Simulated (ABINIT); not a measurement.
# Iridium (Fm-3m): phonons and their coupling to the electrons, part 3 of 5

Aim: phonons of metallic Iridium (Fm-3m) and how strongly they couple to the electrons.

ABINIT 10.8.3; DFT PBE, scalar-relativistic, plane waves, PseudoDojo norm-conserving pseudopotentials.

So far. Step 3 (Relaxation): The volume changes by +2.9 % in this run and stands +2.9 % from the first cell. Step 4 (Self-consistent run for the response): The cell stands at -0.87 GPa: the relaxation ran with a smoothed and higher cutoff, and the difference is a stress of the finite basis. The relaxed cell has a = 3.867 Å (conventional setting).

The database entry behind the starting cell differs from later determinations by our own check (0.1 to 0.3 % short, probably kX units), so it need not match the best structure at ambient conditions.

## Step 7: Dispersion

anaddb transforms the dynamical matrices to force constants and back along the path; points of the mesh come back as solved, but for the sum rule and, in polar crystals, the LO-TO term at Γ; the rest is interpolation.

Input file anaddb.abi:

```
ddb_filepath "all_DDB"
output_file "anaddb.abo"
outdata_prefix "anaddb"
ifcflag 1
ngqpt 4 4 4
nqshft 1
q1shft 0.0 0.0 0.0
asr 1
chneut 0
dipdip 0
dipquad 0
quadquad 0
enunit 0
eivec 0
nph1l 62
qph1l 
    0.0 0.0 0.0 1.0
    0.05 0.0 0.05 1.0
    0.1 0.0 0.1 1.0
    0.15 0.0 0.15 1.0
    0.2 0.0 0.2 1.0
    0.25 0.0 0.25 1.0
    0.3 0.0 0.3 1.0
    0.35 0.0 0.35 1.0
    0.4 0.0 0.4 1.0
    0.45 0.0 0.45 1.0
    0.5 0.0 0.5 1.0
    0.5125 0.025 0.5125 1.0
    0.525 0.05 0.525 1.0
    0.5375 0.075 0.5375 1.0
    0.55 0.1 0.55 1.0
    0.5625 0.125 0.5625 1.0
    0.575 0.15 0.575 1.0
    0.5875 0.175 0.5875 1.0
    0.6 0.2 0.6 1.0
    0.6125 0.225 0.6125 1.0
    0.625 0.25 0.625 1.0
    0.375 0.375 0.75 1.0
    0.3375 0.3375 0.675 1.0
    0.3 0.3 0.6 1.0
    0.2625 0.2625 0.525 1.0
    0.225 0.225 0.45 1.0
    0.1875 0.1875 0.375 1.0
    0.15 0.15 0.3 1.0
    0.1125 0.1125 0.225 1.0
    0.075 0.075 0.15 1.0
    0.0375 0.0375 0.075 1.0
    0.0 0.0 0.0 1.0
    0.05 0.05 0.05 1.0
    0.1 0.1 0.1 1.0
    0.15 0.15 0.15 1.0
    0.2 0.2 0.2 1.0
    0.25 0.25 0.25 1.0
    0.3 0.3 0.3 1.0
    0.35 0.35 0.35 1.0
    0.4 0.4 0.4 1.0
    0.45 0.45 0.45 1.0
    0.5 0.5 0.5 1.0
    0.5 0.475 0.525 1.0
    0.5 0.45 0.55 1.0
    0.5 0.425 0.575 1.0
    0.5 0.4 0.6 1.0
    0.5 0.375 0.625 1.0
    0.5 0.35 0.65 1.0
    0.5 0.325 0.675 1.0
    0.5 0.3 0.7 1.0
    0.5 0.275 0.725 1.0
    0.5 0.25 0.75 1.0
    0.5 0.225 0.725 1.0
    0.5 0.2 0.7 1.0
    0.5 0.175 0.675 1.0
    0.5 0.15 0.65 1.0
    0.5 0.125 0.625 1.0
    0.5 0.1 0.6 1.0
    0.5 0.075 0.575 1.0
    0.5 0.05 0.55 1.0
    0.5 0.025 0.525 1.0
    0.5 0.0 0.5 1.0
```

Input file mrgddb.in:

```
all_DDB
merged
8
dfpt_gammao_DDB
dfpt_qo_DS1_DDB
dfpt_qo_DS2_DDB
dfpt_qo_DS3_DDB
dfpt_qo_DS4_DDB
dfpt_qo_DS5_DDB
dfpt_qo_DS6_DDB
dfpt_qo_DS7_DDB
```

Command:

```
mrgddb < mrgddb.in > mrgddb.log
OMP_NUM_THREADS=1 anaddb anaddb.abi > anaddb.log
```

Numbers of over 12 decimals in the logs are rounded to 6 here.

anaddb.abo, the main output file:

```text
[banners, grids, parts of the stress and lines that vanish by symmetry left out]
-outvars_anaddb: echo values of input variables ----------------------

 Flags :
[...]
Phonon wavevector (reduced coordinates) :  0.00000  0.00000  0.00000
 Phonon energies in Hartree :
[...]
Phonon frequencies in cm-1    :
-  0.000000E+00  0.000000E+00  0.000000E+00
[...]
Phonon wavevector (reduced coordinates) :  0.05000  0.00000  0.05000
 Phonon energies in Hartree :
[...]
Phonon frequencies in cm-1    :
-  2.566042E+01  2.566042E+01  4.521557E+01
[...]
Phonon wavevector (reduced coordinates) :  0.10000  0.00000  0.10000
 Phonon energies in Hartree :
[...]
Phonon frequencies in cm-1    :
-  5.065929E+01  5.065929E+01  8.759736E+01
[...]
Phonon wavevector (reduced coordinates) :  0.15000  0.00000  0.15000
 Phonon energies in Hartree :
[...]
Phonon frequencies in cm-1    :
-  7.405052E+01  7.405052E+01  1.245327E+02
[...]
Phonon wavevector (reduced coordinates) :  0.20000  0.00000  0.20000
 Phonon energies in Hartree :
[...]
Phonon frequencies in cm-1    :
-  9.465346E+01  9.465346E+01  1.539501E+02
  Phonon wavevector (reduced coordinates) :  0.25000  0.00000  0.25000
 Phonon energies in Hartree :
[...]
Phonon frequencies in cm-1    :
-  1.114388E+02  1.114388E+02  1.747187E+02
  Phonon wavevector (reduced coordinates) :  0.30000  0.00000  0.30000
 Phonon energies in Hartree :
[...]
Phonon frequencies in cm-1    :
-  1.239516E+02  1.239516E+02  1.869770E+02
  Phonon wavevector (reduced coordinates) :  0.35000  0.00000  0.35000
 Phonon energies in Hartree :
[...]
Phonon frequencies in cm-1    :
-  1.324533E+02  1.324533E+02  1.921959E+02
  Phonon wavevector (reduced coordinates) :  0.40000  0.00000  0.40000
 Phonon energies in Hartree :
[...]
Phonon frequencies in cm-1    :
-  1.376891E+02  1.376891E+02  1.928559E+02
  Phonon wavevector (reduced coordinates) :  0.45000  0.00000  0.45000
 Phonon energies in Hartree :
[...]
Phonon frequencies in cm-1    :
-  1.404660E+02  1.404660E+02  1.917533E+02
  Phonon wavevector (reduced coordinates) :  0.50000  0.00000  0.50000
 Phonon energies in Hartree :
[...]
Phonon frequencies in cm-1    :
-  1.413307E+02  1.413307E+02  1.911039E+02
  Phonon wavevector (reduced coordinates) :  0.51250  0.02500  0.51250
 Phonon energies in Hartree :
[...]
Phonon frequencies in cm-1    :
-  1.413475E+02  1.416476E+02  1.909078E+02
  Phonon wavevector (reduced coordinates) :  0.52500  0.05000  0.52500
 Phonon energies in Hartree :
[...]
Phonon frequencies in cm-1    :
-  1.413950E+02  1.425824E+02  1.903225E+02
  Phonon wavevector (reduced coordinates) :  0.53750  0.07500  0.53750
 Phonon energies in Hartree :
[...]
Phonon frequencies in cm-1    :
-  1.414644E+02  1.440888E+02  1.893574E+02
[...]
Phonon wavevector (reduced coordinates) :  0.50000  0.17500  0.67500
 Phonon energies in Hartree :
[...]
Phonon frequencies in cm-1    :
-  1.538139E+02  1.542239E+02  1.756070E+02
  Phonon wavevector (reduced coordinates) :  0.50000  0.15000  0.65000
 Phonon energies in Hartree :
[...]
Phonon frequencies in cm-1    :
-  1.507060E+02  1.519532E+02  1.791166E+02
  Phonon wavevector (reduced coordinates) :  0.50000  0.12500  0.62500
 Phonon energies in Hartree :
[...]
Phonon frequencies in cm-1    :
-  1.479501E+02  1.494395E+02  1.823809E+02
  Phonon wavevector (reduced coordinates) :  0.50000  0.10000  0.60000
 Phonon energies in Hartree :
[...]
Phonon frequencies in cm-1    :
-  1.456163E+02  1.469294E+02  1.852898E+02
  Phonon wavevector (reduced coordinates) :  0.50000  0.07500  0.57500
 Phonon energies in Hartree :
[...]
Phonon frequencies in cm-1    :
-  1.437591E+02  1.446682E+02  1.877232E+02
  Phonon wavevector (reduced coordinates) :  0.50000  0.05000  0.55000
 Phonon energies in Hartree :
[...]
Phonon frequencies in cm-1    :
-  1.424145E+02  1.428761E+02  1.895640E+02
  Phonon wavevector (reduced coordinates) :  0.50000  0.02500  0.52500
 Phonon energies in Hartree :
[...]
Phonon frequencies in cm-1    :
-  1.416022E+02  1.417266E+02  1.907131E+02
  Phonon wavevector (reduced coordinates) :  0.50000  0.00000  0.50000
 Phonon energies in Hartree :
[...]
Phonon frequencies in cm-1    :
-  1.413307E+02  1.413307E+02  1.911039E+02
-
```

The job ended after 0.74 s (1 thread of AMD EPYC 7B13 (Zen 3), shared host).

Numbers from this step:

```
lowest frequency on the path : 0 cm⁻¹
```

Anaddb. The phonon branches at the labelled points (cm⁻¹):

| point | branch 1 | branch 2 | branch 3 |
| --- | --- | --- | --- |
| Γ | 0 | 0 | 0 |
| halfway | 111 | 111 | 175 |
| X | 141 | 141 | 191 |
| halfway | 142 | 148 | 186 |
| U | 141 | 164 | 174 |
| jump to K | 141 | 164 | 174 |
| halfway | 103 | 114 | 174 |
| Γ | 0 | 0 | 0 |
| halfway | 85 | 85 | 163 |
| L | 114 | 114 | 194 |
| halfway | 133 | 146 | 182 |
| W | 158 | 164 | 164 |
| halfway | 148 | 149 | 182 |
| X | 141 | 141 | 191 |

The phonon branches as a text plot (rows in cm⁻¹):

```
    189 |       ********                      ********         **
    181 |               *   ****             *        **     **
    173 |      *         ***    *                       *   *
    165 |                 **                *            ***
    157 |    **         **  *    *                      *****
    149 |              *                              ***    **
    141 |         ********** **            *         * *       **
    133 |        *          *     **                * *
    125 |   *   *            ***                   ***
    117 |                      **         *      ***
    109 |      *                               **
    101 |                       **            *
     93 |    **                     *        *
     85 |  *                     *          *
     77 |   *                     **     *
     69 |                         **       *
     60 |                                 *
     52 |  *                        **
     44 | *                         *   *
     36 |                                *
     28 | *                          *
     20 |                            *  *
     12 |
      4 |*                            **
         Γ           X  U|K            Γ         L        W     X
```

All branches are real along the path.

## Step 8: Sums over the zone

Sums over the zone need many more wavevectors than were solved, so the interpolation is sampled on a dense mesh.

Input file anaddb.abi:

```
ddb_filepath "all_DDB"
output_file "anaddb.abo"
outdata_prefix "anaddb"
ifcflag 1
ngqpt 4 4 4
nqshft 1
q1shft 0.0 0.0 0.0
asr 1
chneut 0
dipdip 0
dipquad 0
quadquad 0
prtdos 2
ng2qpt 20 20 20
dosdeltae 4.5563e-06
ntemper 11
temperinc 100.0
tempermin 0.0
```

Command:

```
OMP_NUM_THREADS=1 anaddb anaddb.abi > anaddb.log
```

anaddb.abo, the main output file:

```text
[banners, grids, parts of the stress and lines that vanish by symmetry left out]
-outvars_anaddb: echo values of input variables ----------------------

 Flags :
     ifcflag         1
 Miscellaneous information :
         asr         1
      chneut         0
 Interatomic Force Constants Inputs :
      dipdip         0
     dipquad         0
    quadquad         0
      ifcana         0
      ifcout         0
 Description of grid 1 :
        brav         1
       ngqpt         4         4         4
      nqshft         1
      q1shft
                     0.00000000E+00  0.00000000E+00  0.00000000E+00
 Phonon DOS information :
   dosdeltae  4.55630000E-06
    dossmear  4.55633525E-06
 Description of grid 2 (Fourier interp. or BZ sampling):
      ng2qpt        20        20        20
      ngrids         4
      q2shft         0.00000000E+00  0.00000000E+00  0.00000000E+00

================================================================================

 read the DDB information and perform some checks

  ==== Info on the Cryst% object ====
 Real(R)+Recip(G) space primitive vectors, cartesian coordinates (Bohr,Bohr^-1):
 R(1)=  0.0000000  3.6542288  3.6542288  G(1)= -0.1368278  0.1368278  0.1368278
 R(2)=  3.6542288  0.0000000  3.6542288  G(2)=  0.1368278 -0.1368278  0.1368278
 R(3)=  3.6542288  3.6542288  0.0000000  G(3)=  0.1368278  0.1368278 -0.1368278
 Unit cell volume ucvol=  9.7592670E+01 bohr^3
 Angles (23,13,12)=  6.00000000E+01  6.00000000E+01  6.00000000E+01 degrees
 Time-reversal symmetry is present
 Reduced atomic positions [iatom, xred, symbol]:
    1)    0.0000000  0.0000000  0.0000000  Ir

 DDB file with 8 blocks has been read.

================================================================================

 Calculation of the interatomic forces

       Homogeneous q point set in the B.Z.
 Grid q points  :       64
  1)   0.00000000E+00  0.00000000E+00  0.00000000E+00
  2)   2.50000000E-01  0.00000000E+00  0.00000000E+00
  3)   5.00000000E-01  0.00000000E+00  0.00000000E+00
  4)  -2.50000000E-01  0.00000000E+00  0.00000000E+00
  5)   0.00000000E+00  2.50000000E-01  0.00000000E+00
  6)   2.50000000E-01  2.50000000E-01  0.00000000E+00
  7)   5.00000000E-01  2.50000000E-01  0.00000000E+00
  8)  -2.50000000E-01  2.50000000E-01  0.00000000E+00
  9)   0.00000000E+00  5.00000000E-01  0.00000000E+00
 10)   2.50000000E-01  5.00000000E-01  0.00000000E+00
 11)   5.00000000E-01  5.00000000E-01  0.00000000E+00
 12)  -2.50000000E-01  5.00000000E-01  0.00000000E+00
 13)   0.00000000E+00 -2.50000000E-01  0.00000000E+00
 14)   2.50000000E-01 -2.50000000E-01  0.00000000E+00
[...]
58)   2.50000000E-01  5.00000000E-01 -2.50000000E-01
 59)   5.00000000E-01  5.00000000E-01 -2.50000000E-01
 60)  -2.50000000E-01  5.00000000E-01 -2.50000000E-01
 61)   0.00000000E+00 -2.50000000E-01 -2.50000000E-01
 62)   2.50000000E-01 -2.50000000E-01 -2.50000000E-01
 63)   5.00000000E-01 -2.50000000E-01 -2.50000000E-01
 64)  -2.50000000E-01 -2.50000000E-01 -2.50000000E-01

 The interatomic forces have been obtained

================================================================================

 Calculation of phonon density of states

 Average speed of sound partial sums:     0.1536587106E-02 (at units)
-                                   =           3.3616 [km/s]

 Debye frequency from partial sums:     0.1300873641E-02 (Ha)
-                                 =     0.8559337378E+01 (THz)
-Debye temperature from partial sums:     0.4107834062E+03 (K)

 Average speed of sound:     0.1692161387E-02 (at units)
-                      =           3.7019 [km/s]

 Debye frequency from DOS:     0.1432582726E-02 (Ha)
-                        =     0.9425941525E+01 (THz)
-Debye temperature from DOS:     0.4523738457E+03 (K)

-
```

The job ended after 0.85 s (1 thread).

Read from the output:

- share of modes beyond 3i cm⁻¹ on the dense interpolated mesh: 0
- zero-point energy per atom: 26.8 meV
- heat capacity at 300 K: 23.93 J/(mol atoms K)
- vibrational entropy at 300 K: 35.40 J/(mol atoms K)

Tetrahedra. Table of phonon density of states by wavenumber; read off at these points:

| wavenumber (cm⁻¹) | phonon density of states (1/cm⁻¹/cell) |
| --- | --- |
| 5.0 | 0 |
| 10.0 | 2.0e-5 |
| 15.0 | 4.0e-5 |
| 20.0 | 8.0e-5 |
| 25.0 | 2.8e-4 |
| 30.0 | 3.8e-4 |
| 35.0 | 5.3e-4 |
| 40.0 | 7.9e-4 |
| 45.0 | 0.00103 |
| 50.0 | 0.0013 |
| 55.0 | 0.00168 |
| 60.0 | 0.00206 |
| 65.0 | 0.00252 |
| 70.0 | 0.00314 |
| 75.0 | 0.00382 |
| 80.0 | 0.00458 |
| 85.0 | 0.00563 |
| 90.0 | 0.00687 |
| 95.0 | 0.00847 |
| 100.0 | 0.0105 |
| 105.0 | 0.0133 |
| 110.0 | 0.0177 |
| 115.0 | 0.0263 |
| 120.0 | 0.0296 |
| 125.0 | 0.0324 |
| 130.0 | 0.0361 |
| 135.0 | 0.0411 |
| 140.0 | 0.0508 |
| 142.0 | 0.0585 |
| 145.0 | 0.0398 |
| 150.0 | 0.0302 |
| 155.0 | 0.0232 |
| 160.0 | 0.0188 |
| 165.0 | 0.00533 |
| 170.0 | 0.0117 |
| 175.0 | 0.0276 |
| 180.0 | 0.0458 |
| 183.0 | 0.0797 |
| 185.0 | 0.0743 |
| 190.0 | 0.0267 |
| 195.0 | 0 |

Harmonic thermodynamic functions per atom, summed over the density of states scaled to three modes an atom; melting is ignored. Thermodynamic functions:

| T (K) | F_vib (meV/atom) | S (J/mol-atom/K) | C_V (J/mol-atom/K) |
| --- | --- | --- | --- |
| 0 | 26.8 | 0 | 0 |
| 50 | 26.45 | 2.776 | 7.572 |
| 100 | 22.76 | 11.63 | 17.57 |
| 200 | 2.76 | 25.9 | 22.75 |
| 300 | -29.3 | 35.4 | 23.93 |
| 400 | -69.75 | 42.35 | 24.37 |
| 500 | -116.6 | 47.81 | 24.57 |
| 600 | -168.5 | 52.3 | 24.68 |
| 700 | -224.8 | 56.11 | 24.75 |
| 800 | -284.7 | 59.42 | 24.8 |
| 900 | -347.8 | 62.34 | 24.83 |
| 1000 | -413.8 | 64.96 | 24.85 |

At 300 K the heat capacity has reached 96 % of the Dulong-Petit value.

## Step 9: Levels on a dense mesh

The coupling is a sum over pairs of states at the Fermi level and needs a much denser mesh than the density does.

Input file nscf.abi:

```
# bands on a dense mesh
iscf -2
getden_filepath "gso_DEN"
tolwfr 1.0d-16
nbdbuf 2
prtwf 1

# basis, mesh and filling
ecut 30.0
ngkpt 36 36 36
nshiftk 1
shiftk 0.0 0.0 0.0
istwfk *1
occopt 7
tsmear 0.01
nband 15
nstep 100
diemac 1000000.0
prtebands 0
prtgsr 0

# cell and atoms
acell 3*1.0 Angstrom
rprim 
    0.0 1.933734599 1.933734599
    1.933734599 0.0 1.933734599
    1.933734599 1.933734599 0.0
ntypat 1
znucl 77
natom 1
typat 1
xred 
    0.0 0.0 0.0
pp_dirpath "./pseudo"
pseudos "Ir.upf"
```

Command:

```
OMP_NUM_THREADS=1 mpirun -n 8 abinit nscf.abi > nscf.log
```

nscf.abo, the main output file:

```text
[banners, grids, parts of the stress and lines that vanish by symmetry left out]
- input  file    -> nscf.abi
- output file    -> nscf.abo
- root for input  files -> nscfi
[...]
Symmetries : space group Fm -3 m (#225); Bravais cF (face-center cubic)
[...]
mpw =         785          nfft =       19683          nkpt =        1240
[...]
== DATASET  1 ==================================================================
[...]
cutoff_energies: {ecut:  30.0, pawecutdg:  -1.0, }
[...]
-outvars: echo values of variables after computation
            acell      1.8897261259E+00  1.8897261259E+00  1.8897261259E+00 Bohr
================================================================================
```

Elapsed: 60 s, on 8 MPI ranks; 8 min of CPU time.

(Continued in part 4 of 5.)

[Host names and launcher messages were left out of these logs when they were recorded.]

[Logs are printed without paths, hosts, clocks, repeated set-up lines and the standing remarks that a program may print on its own settings, such as how far it seeks lower states.]

[Hosts, paths, dates, database ids (printed as entryN), source tags and the programs' standing remarks are cut or masked in the printed files.]
